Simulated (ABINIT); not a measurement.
# A GW chain in ABINIT: CaF2 (Fluorite)

How does a plane-wave GW calculation on CaF2 (Fluorite) run from the first input to the gap?

Method: LDA and many-body steps on it, plane waves, in ABINIT 10.8.3.

## 1. The structure

It takes space group Fm-3m (No. 225, cubic). The conventional cell has a = 5.462 Å, b = 5.462 Å, c = 5.462 Å, α = 90.00°, β = 90.00°, γ = 90.00°. Nearest to Ca lie 8 F at 2.37 Å. Nearest to F lie 4 Ca at 2.37 Å. Farther neighbours and most contacts between anions are not listed.

The cell and positions come from the Crystallography Open Database and are kept as given unless a step says otherwise.

## 2. Ground state

This step: ABINIT 10.8.3; DFT, LDA, plane waves, norm-conserving pseudopotentials.

The ground-state density comes first.

Contents of run.abi:

```
acell 3*1.0 Angstrom
rprim 
  0.000000000000 2.731000000000 2.731000000000
  2.731000000000 0.000000000000 2.731000000000
  2.731000000000 2.731000000000 -0.000000000000
ntypat 2
znucl 20 9
natom 3
typat 1 2 2
xred 
  0.000000000000 0.000000000000 0.000000000000
  0.250000000000 0.250000000000 0.250000000000
  0.750000000000 0.750000000000 0.750000000000
pp_dirpath "pseudos"
pseudos "Ca.upf, F.upf"
ecut 36
ngkpt 6 6 6
nshiftk 1
shiftk 0 0 0
kptopt 1
chksymbreak 0
nband 17
occopt 1
tolvrs 1e-10
nstep 60
prtwf 0
optforces 0
optstress 0
indata_prefix "in"
outdata_prefix "out"
tmpdata_prefix "tmp"
```

Started as:

```
OMP_NUM_THREADS=1 mpirun -n 4 abinit run.abi > log
```

Numbers of over 12 decimals in the logs are rounded to 6 here.

What it wrote:

```text
.Version 10.8.3 of ABINIT. v10.8.2 released Aug 2026.

 Symmetries : space group Fm -3 m (#225); Bravais cF (face-center cubic)
================================================================================
 Values of the parameters that define the memory need of the present run
     intxc =       0    ionmov =       0      iscf =       7    lmnmax =       6
     lnmax =       6     mgfft =      40  mpssoang =       3    mqgrid =    3001
     natom =       3  nloc_mem =       1    nspden =       1   nspinor =       1
    nsppol =       1      nsym =      48    n1xccc =    2501    ntypat =       2
    occopt =       1   xclevel =       1
-    mband =          17        mffmem =           1         mkmem =           4
       mpw =        2858          nfft =       64000          nkpt =          16
================================================================================
  Rough estimation (10% accuracy) of disk space for files :
================================================================================

--------------------------------------------------------------------------------
------------- Echo of variables that govern the present computation ------------
--------------------------------------------------------------------------------
 -outvars: echo values of preprocessed input variables --------
            acell      1.8897261259E+00  1.8897261259E+00  1.8897261259E+00 Bohr

      chksymbreak           0
             ecut      3.60000000E+01 Hartree
-          fftalg         312

              ixc       -1012
              kpt      0.00000000E+00  0.00000000E+00  0.00000000E+00
                       1.66666667E-01  0.00000000E+00  0.00000000E+00
                       3.33333333E-01  0.00000000E+00  0.00000000E+00
                       5.00000000E-01  0.00000000E+00  0.00000000E+00
                       1.66666667E-01  1.66666667E-01  0.00000000E+00
                       3.33333333E-01  1.66666667E-01  0.00000000E+00
                       5.00000000E-01  1.66666667E-01  0.00000000E+00
                      -3.33333333E-01  1.66666667E-01  0.00000000E+00
                      -1.66666667E-01  1.66666667E-01  0.00000000E+00
   [... 5 further rows ...]
                      -3.33333333E-01  3.33333333E-01  1.66666667E-01
                      -3.33333333E-01  5.00000000E-01  1.66666667E-01
         kptrlatt        6    0    0      0    6    0      0    0    6
          kptrlen      4.37911969E+01
P           mkmem           4
            natom           3
            nband          17
            ngfft          40      40      40
             nkpt          16
            nstep          60
             nsym          48
           ntypat           2
              occ      2.000000  2.000000  2.000000  2.000000  2.000000  2.000000
                       2.000000  2.000000  2.000000  2.000000  2.000000  2.000000
                       0.000000  0.000000  0.000000  0.000000  0.000000
        optforces           0
        optstress           0
            prtwf           0
            rprim      0.0000000000E+00  2.7310000000E+00  2.7310000000E+00
[...]
spgroup         225

           tolvrs      1.00000000E-10

             xred      0.0000000000E+00  0.0000000000E+00  0.0000000000E+00
[...]
znucl       20.00000    9.00000

================================================================================

 chkinp: Checking input parameters for consistency.

================================================================================
== DATASET  1 ==================================================================
-   mpi_nproc: 4, omp_nthreads: 1 (-1 if OMP is not activated)

--- !DatasetInfo
iteration_state: {dtset: 1, }
dimensions: {natom: 3, nkpt: 16, mband: 17, nsppol: 1, nspinor: 1, nspden: 1, mpw: 2858, }
cutoff_energies: {ecut:  36.0, pawecutdg:  -1.0, }
electrons: {nelect:   2.40000000E+01, charge:   0.00000000E+00, occopt:   1.00000000E+00, tsmear:   1.00000000E-02, }

 Real(R)+Recip(G) space primitive vectors, cartesian coordinates (Bohr,Bohr^-1):
 R(1)=  0.0000000  5.1608420  5.1608420  G(1)= -0.0968834  0.0968834  0.0968834
 R(2)=  5.1608420  0.0000000  5.1608420  G(2)=  0.0968834 -0.0968834  0.0968834
 R(3)=  5.1608420  5.1608420  0.0000000  G(3)=  0.0968834  0.0968834 -0.0968834
 Unit cell volume ucvol=  2.7491073E+02 bohr^3
 Angles (23,13,12)=  6.00000000E+01  6.00000000E+01  6.00000000E+01 degrees

 getcut: wavevector=  0.0000  0.0000  0.0000  ngfft=  40  40  40
         ecut(hartree)=     36.000   => boxcut(ratio)=   2.02912

--- Pseudopotential description ------------------------------------------------
- Ca Generated using ONCVPSP code by D. R. Hamann
- 20.00000  10.00000  180309                  znucl, zion, pspdat
12 -1012 2 -1 1724                            pspcod,pspxc,lmax,lloc,mmax
     nproj     2     2     2
  pspatm : epsatm=   12.51424511
         --- l  ekb(1:nproj) -->
[...]
pspatm: atomic psp has been read  and splines computed

- F Generated using ONCVPSP code by D. R. Hamann
-  9.00000   7.00000  201202                  znucl, zion, pspdat
12 -1012 2 -1 824                             pspcod,pspxc,lmax,lloc,mmax
     nproj     2     2     1
  pspatm : epsatm=    4.94580260
         --- l  ekb(1:nproj) -->
[...]
2   -2.364936
 pspatm: atomic psp has been read  and splines computed

   5.37740407E+02                                ecore*ucvol(ha*bohr**3)
--------------------------------------------------------------------------------

_setup2: Arith. and geom. avg. npw (full set) are    2834.199    2834.169

================================================================================

--- !BeginCycle
iteration_state: {dtset: 1, }
solver: {iscf: 7, nstep: 60, nline: 4, wfoptalg: 0, }
tolerances: {tolvrs: 1.00E-10, }

     iter   Etot(hartree)      deltaE(h)  residm     vres2
 ETOT  1  -87.977077106413    -8.798E+01 8.689E-02 2.435E+02
 ETOT  2  -87.998342006827    -2.126E-02 5.165E-02 2.809E+02
 ETOT  3  -88.098371342174    -1.000E-01 4.497E-03 4.640E+00
 ETOT  4  -88.099632041519    -1.261E-03 1.525E-03 1.234E-02
 ETOT  5  -88.099635113120    -3.072E-06 1.346E-03 1.236E-03
 ETOT  6  -88.099635264084    -1.510E-07 3.474E-03 1.102E-04
 ETOT  7  -88.099635271649    -7.565E-09 1.704E-03 2.789E-05
 ETOT  8  -88.099635276679    -5.030E-09 3.333E-03 6.923E-07
 ETOT  9  -88.099635276764    -8.531E-11 1.023E-03 4.474E-10
 ETOT 10  -88.099635276759     5.599E-12 1.554E-03 1.985E-11

 At SCF step   10       vres2   =  1.99E-11 < tolvrs=  1.00E-10 =>converged.

--- !ResultsGS
iteration_state: {dtset: 1, }
comment   : Summary of ground state results
lattice_vectors:
- [  0.0000000,   5.1608420,   5.1608420, ]
- [  5.1608420,   0.0000000,   5.1608420, ]
- [  5.1608420,   5.1608420,  -0.0000000, ]
lattice_lengths: [   7.29853,    7.29853,    7.29853, ]
lattice_angles: [ 60.000,  60.000,  60.000, ] # degrees, (23, 13, 12)
lattice_volume:   2.7491073E+02
convergence: {deltae:  5.599E-12, res2:  1.985E-11, residm:  1.554E-03, diffor:  0.000E+00, }
etotal    :  -8.80996353E+01
entropy   :   0.00000000E+00
fermie    :   2.74869346E-02
cartesian_stress_tensor: null
pressure_GPa: null
xred      :
- [  0.0000E+00,   0.0000E+00,   0.0000E+00, Ca]
- [  2.5000E-01,   2.5000E-01,   2.5000E-01,  F]
- [  7.5000E-01,   7.5000E-01,   7.5000E-01,  F]
cartesian_forces: null
force_length_stats: {min: null, max: null, mean: null, }

 Integrated electronic density in atomic spheres:
 ------------------------------------------------
 Atom  Sphere_radius  Integrated_density
[...]
2        2.00000          7.04022151
    3        2.00000          7.04022151
================================================================================

 ----iterations are completed or convergence reached----

 Mean square residual over all n,k,spin=   10.496E-06; max=  15.541E-04
 reduced coordinates (array xred) for    3 atoms
       0.000000000000      0.000000000000      0.000000000000
       0.250000000000      0.250000000000      0.250000000000
       0.750000000000      0.750000000000      0.750000000000
 rms dE/dt=  0.0000E+00; max dE/dt=  0.0000E+00; dE/dt below (all hartree)
    1       0.000000000000      0.000000000000      0.000000000000
    2       0.000000000000      0.000000000000      0.000000000000
    3       0.000000000000      0.000000000000      0.000000000000

 cartesian coordinates (angstrom) at end:
    1      0.000000     0.000000     0.000000
    2      1.365500     1.365500     1.365500
    3      4.096500     4.096500     4.096500
 length scales=  1.889726125908  1.889726125908  1.889726125908 bohr
              =  1.000000000000  1.000000000000  1.000000000000 angstroms
 prteigrs : about to open file out_EIG
 Fermi (or HOMO) energy (hartree) =   0.02749   Average Vxc (hartree)=  -0.38404
 Eigenvalues (hartree) for nkpt=  16  k points:
 kpt#   1, nband= 17, wtk=  0.00463, kpt=  0.0000  0.0000  0.0000 (reduced coord)
  -1.27732   -0.68833   -0.65831   -0.58570   -0.58570   -0.58570   -0.05157   -0.05157
  -0.05157    0.01803    0.01803    0.01803    0.28283    0.36068    0.36068    0.43939
   0.43939
 prteigrs : prtvol=0 or 1, do not print more k-points.

--- !EnergyTerms
iteration_state     : {dtset: 1, }
comment             : Components of total free energy in Hartree
kinetic             :  4.55695032833904E+01
hartree             :  2.22149490119282E+01
xc                  : -1.81518610001680E+01
Ewald energy        : -6.00259886384456E+01
psp_core            :  1.95605460246763E+00
local_psp           : -7.73909115011988E+01
non_local_psp       : -2.27138103473269E+00
total_energy        : -8.80996352767588E+01
total_energy_eV     : -2.39731320364594E+03
band_energy         : -8.96844680049372E+00

== END DATASET(S) ==============================================================
================================================================================

 -outvars: echo values of variables after computation  --------
           etotal     -8.8099635277E+01
            nband          17
             nkpt          16
          spgroup         225
 [... the other variables as echoed above ...]

 Calculation completed.
```

Run time: 7.3 s. Hardware: 4 MPI ranks of Arm Neoverse V2, shared host; peak memory 0.3 GiB; 29 s of CPU time.

Numbers from this step:

```yaml
total_energy: -2397.3132 eV
gap: 6.948 eV
k_of_the_valence_top: 0.5, 0.5, 0
k_of_the_conduction_bottom: 0, 0, 0
least_direct_gap: 7.206 eV
```

The gap is indirect, with the least direct gap 0.26 eV higher.

(Part 1 of 3 ends here.)

[Paths, hosts, dates, memory and timing lines, banners, echoed tables and standing remarks are left out of the program output.]

[Logs are printed without paths, hosts, clocks, repeated set-up lines and the standing remarks that a program may print on its own settings, such as how far it seeks lower states.]

[Runs of the session that timed out or met a known fault of the program may be left out.]

[Hosts, paths, dates, database ids (printed as entryN), source tags and the programs' standing remarks are cut or masked in the printed files.]

[G0W0 gaps are taken among the corrected bands and points alone; a level outside them can change the order at an edge.]

[Where the unnamed code stands beside ABINIT at settings called matched, ABINIT's density can come from a denser mesh and the files from another edition; pairs whose starting gaps differed by over 0.03 eV were left out, so agreement reads better than it is.]
